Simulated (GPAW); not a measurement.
# Bands by layer and vacuum level of monolayer ZrS3, part 4 of 4

Aim: the bands that angle-resolved photoemission would see on monolayer ZrS3, and the vacuum level.

GPAW 26.7.0; DFT, PBEsol, PAW datasets of GPAW, plane waves, scalar-relativistic.

So far, gap on the k-mesh (eV): step 2 (the crystal that the slab is cut from) 1.05.

## 4. Bands by layer (continued)

Peaks of A(k,E) at the labelled points: for each region the eleven nearest the zero at most, each over 6 % of that point's highest, and the highest may be left out; weight and spread sum the levels within three half widths or 0.3 eV, so near peaks share levels. Peaks of the spectral function, the first 40 of 126 rows:

| point | weight on | E (eV) | A (1/eV) | weight near the peak | rms spread of levels (eV) |
| --- | --- | --- | --- | --- | --- |
| X | total | -3.73 | 8.352 | 2 | 0 |
| X | total | -3.33 | 8.376 | 2 | 0 |
| X | total | -2.41 | 8.751 | 4 | 0.143 |
| X | total | -2.13 | 8.893 | 4 | 0.143 |
| X | total | -1.67 | 8.317 | 2 | 0 |
| X | total | -0.73 | 8.213 | 2 | 0 |
| X | total | -0.23 | 8.174 | 2 | 0 |
| X | total | 1.33 | 8.579 | 4 | 0.137 |
| X | total | 1.59 | 8.672 | 4 | 0.137 |
| X | total | 2.89 | 8.039 | 2 | 0.001 |
| X | total | 3.85 | 8.087 | 2 | 0 |
| X | top | -3.73 | 2.88 | 0.687 | 0 |
| X | top | -3.33 | 3.335 | 0.805 | 0 |
| X | top | -2.41 | 2.419 | 1.121 | 0.143 |
| X | top | -2.13 | 2.535 | 1.121 | 0.143 |
| X | top | -1.67 | 1.98 | 0.468 | 0 |
| X | top | -0.73 | 3.166 | 0.777 | 0 |
| X | top | -0.23 | 2.831 | 0.691 | 0 |
| X | top | 1.33 | 3.43 | 1.478 | 0.136 |
| X | top | 1.59 | 2.927 | 1.478 | 0.136 |
| X | top | 2.89 | 2.305 | 0.572 | 0.001 |
| X | top | 3.85 | 2.432 | 0.602 | 0 |
| X | middle | -3.73 | 2.593 | 0.627 | 0 |
| X | middle | -3.33 | 1.706 | 0.39 | 0 |
| X | middle | -2.41 | 3.914 | 1.758 | 0.143 |
| X | middle | -2.13 | 3.823 | 1.758 | 0.143 |
| X | middle | -1.67 | 4.357 | 1.064 | 0 |
| X | middle | -0.73 | 1.88 | 0.446 | 0 |
| X | middle | -0.23 | 2.512 | 0.617 | 0 |
| X | middle | 1.33 | 1.721 | 1.045 | 0.131 |
| X | middle | 1.59 | 2.815 | 1.045 | 0.131 |
| X | middle | 2.89 | 3.429 | 0.856 | 0.001 |
| X | middle | 3.85 | 3.225 | 0.797 | 0 |
| Γ | total | -4.03 | 4.319 | 1 | 0 |
| Γ | total | -3.43 | 7.405 | 2 | 0.025 |
| Γ | total | -2.41 | 4.183 | 1 | 0 |
| Γ | total | -1.97 | 4.238 | 1 | 0 |
| Γ | total | -1.23 | 4.305 | 1 | 0 |
| Γ | total | -0.41 | 10.14 | 5 | 0.164 |
| Γ | total | -0.11 | 8.477 | 3 | 0.13 |

From the valence-band maximum. Planar mean, electrostatic potential against z:

| z (Å) | planar mean, electrostatic potential (eV) |
| --- | --- |
| 0.0 | 5.90 |
| 0.5 | 5.90 |
| 1.0 | 5.90 |
| 1.5 | 5.90 |
| 2.0 | 5.90 |
| 2.5 | 5.90 |
| 3.0 | 5.90 |
| 3.5 | 5.90 |
| 4.0 | 5.90 |
| 4.5 | 5.90 |
| 5.0 | 5.89 |
| 5.5 | 5.83 |
| 6.0 | 5.53 |
| 6.5 | 3.99 |
| 7.0 | -3.00 |
| 7.5 | -17.4 |
| 8.0 | -6.49 |
| 8.5 | -3.37 |
| 9.0 | -9.11 |
| 9.5 | -8.74 |
| 10.0 | -9.69 |
| 10.5 | -5.45 |
| 11.0 | -10.0 |
| 11.5 | -8.95 |
| 12.0 | -8.28 |
| 12.5 | -2.88 |
| 13.0 | -8.70 |
| 13.5 | -16.2 |
| 14.0 | -1.00 |
| 14.5 | 4.46 |
| 15.0 | 5.62 |
| 15.5 | 5.85 |
| 16.0 | 5.89 |
| 16.5 | 5.90 |
| 17.0 | 5.90 |
| 17.5 | 5.90 |
| 18.0 | 5.90 |
| 18.5 | 5.90 |
| 19.0 | 5.90 |
| 19.5 | 5.90 |
| 20.0 | 5.90 |
| 20.5 | 5.90 |

The DOS has structure finer than the step of the table below, so its rows give means over 1 eV, whole bins alone (the curve runs from -16.2 to 4.18 eV). Peaks (eV: height): -14.6: 8.99, -4.0: 11.2, -3.6: 9.14, -3.0: 7.09, -1.5: 7.19, -0.9: 11.2, 3.8: 10.1.

Table of DOS by E, zero at the valence-band maximum; means over each step:

| E (eV) | DOS (states/eV/cell) |
| --- | --- |
| -15 | 2.84 |
| -14 | 1.16 |
| -13 | 0.0921 |
| -12 | 2.92 |
| -11 | 2.75 |
| -10 | 2.23 |
| -9 | 8.0e-5 |
| -8 | 0 |
| -7 | 0 |
| -6 | 0.471 |
| -5 | 3.85 |
| -4 | 7.64 |
| -3 | 5.40 |
| -2 | 5.51 |
| -1 | 7.56 |
| 0 | 1.57 |
| 1 | 0.787 |
| 2 | 2.93 |
| 3 | 5.25 |

Electrostatic potential energy averaged over the atom's compensation charge by atom:

```
atom  electrostatic potential energy averaged over the atom's compensation charge (eV)
  S1                                                                              -188
  S2                                                                              -188
 Zr3                                                                               -99
  S4                                                                              -187
  S5                                                                              -187
 Zr6                                                                               -99
  S7                                                                              -188
  S8                                                                              -188
```

States with weight above 0.08 nearest the zero at X of the zone, within the window kept, -5.9 to 4.4 eV (levels that the program groups as degenerate share a row):

```csv
E (eV),"weight, total","weight, top","weight, middle"
-2.42,2.00,0.55,0.90
-2.13,1.00,0.29,0.43
-2.13,1.00,0.28,0.43
-1.68,2.00,0.47,1.06
-0.72,2.00,0.78,0.45
-0.24,2.00,0.69,0.62
1.32,2.00,0.81,0.37
1.59,2.00,0.66,0.67
2.88,1.00,0.30,0.43
2.88,1.00,0.27,0.43
```

States with weight above 0.08 nearest the zero at Γ of the zone, within the window kept, -5.9 to 4.4 eV (levels that the program groups as degenerate share a row):

| E (eV) | weight, total | weight, top | weight, middle |
| --- | --- | --- | --- |
| -1.97 | 1.00 | 0.12 | 0.75 |
| -1.23 | 1.00 | 0.24 | 0.53 |
| -0.61 | 1.00 | 0.38 | 0.24 |
| -0.51 | 1.00 | 0.43 | 0.14 |
| -0.42 | 1.00 | 0.48 | 0.05 |
| -0.38 | 1.00 | 0.45 | 0.09 |
| -0.12 | 1.00 | 0.14 | 0.73 |
| -0.09 | 1.00 | 0.08 | 0.83 |
| 0.95 | 1.00 | 0.29 | 0.43 |
| 1.52 | 1.00 | 0.30 | 0.41 |

States with weight above 0.08 nearest the zero at Y of the zone, within the window kept, -5.9 to 4.4 eV (levels that the program groups as degenerate share a row):

```csv
E (eV),"weight, total","weight, top","weight, middle"
-4.87,2.00,0.92,0.17
-3.94,2.00,0.56,0.88
-3.05,2.00,0.61,0.77
-2.96,2.00,0.20,1.60
-1.87,2.00,0.92,0.16
-1.68,2.00,0.23,1.54
-0.84,2.00,0.74,0.52
3.28,2.00,0.57,0.85
3.58,2.00,0.51,0.98
4.04,2.00,0.67,0.66
```

States with weight above 0.08 nearest the zero at S of the zone, within the window kept, -5.9 to 4.4 eV (levels that the program groups as degenerate share a row):

```
E (eV)  weight, total  weight, top  weight, middle
 -3.87           2.00         0.63            0.74
 -3.37           2.00         0.68            0.65
 -3.18           2.00         0.96            0.08
 -2.82           2.00         0.98            0.03
 -2.01           2.00         0.27            1.45
 -1.61           2.00         0.47            1.06
 -1.06           2.00         0.69            0.62
  1.59           2.00         0.95            0.10
  3.23           2.00         0.45            1.10
  3.58           2.00         0.53            0.95
```

The largest force component on a free atom is 0.042 eV/Å, a little over the usual target of 0.03 eV/Å.

## 5. What came out

- ionisation potential: 5.90 eV
- electron affinity (Kohn–Sham): 4.95 eV

What this shows: The valence top of monolayer ZrS3 lies 5.90 eV below the vacuum and the lowest empty level 4.95 eV. The gap on the path is indirect, from a point between X and Γ to Γ. The structure comes from a computed Materials Project entry, not from a measurement. The affinity uses the Kohn–Sham gap, which is too small, so the true affinity is lower and the true ionisation potential usually higher.

Measured cost of the runs behind these results (GPAW, PBEsol, ZrS3, 8 atoms, cutoff 420 eV), all on 4 MPI ranks of Intel Xeon 6975P-C (Granite Rapids), shared host:

| run | k-mesh | wall time |
| --- | --- | --- |
| SCF | 6×6×4 | 53 s |
| relaxation | 4×6×1 | 7.4 min |
| SCF and bands | 6×8×1 | 5.5 min |

[Logs are printed without paths, hosts, clocks, repeated set-up lines and the standing remarks that a program may print on its own settings, such as how far it seeks lower states.]

[Hosts, paths, dates, database ids (printed as entryN), source tags and the programs' standing remarks are cut or masked in the printed files.]

[Maps of the electrostatic potential energy from the unnamed code leave out the sawtooth potential of an applied field or a dipole correction, so their vacuum need not be flat; work functions include it.]
